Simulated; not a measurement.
# From spin parameters to the magnetic ion

A crystal has the composition Sr2TaMO6, where M is a 3d element. A calculation (PBE+U, spin-orbit coupling in second variation) gives:

```
S                    : 3/2
g                    : 1.9720 (isotropic)
moment in its sphere : 2.43 μB
```

Q: Name the magnetic ion and its oxidation state.

The crystal is Sr2TaCrO6, space group Fm-3m. The spin sits on Cr, with 6 O at 2.01 Å round it. With the usual charges of the other elements M must be +3. High-spin ions of that charge with S = 3/2 are d3 and d7, Cr and Ni; the sign of the g shift picks Cr³⁺ d³. Low-spin ions are left aside. The shift is negative: in a shell less than half full the orbital moment opposes the spin.

Run time: 2.3 min on 2 threads of Arm Neoverse N1, shared host (SCF, magnetic anisotropy and fields at the nuclei, PBE+U, spin-polarised, Sr2TaCrO6, 10 atoms, k-mesh 4×4×4, cutoff 420 eV).

[Logs are printed without paths, hosts, clocks, repeated set-up lines and the standing remarks that a program may print on its own settings, such as how far it seeks lower states.]

[Hosts, paths, dates, database ids (printed as entryN), source tags and the programs' standing remarks are cut or masked in the printed files.]
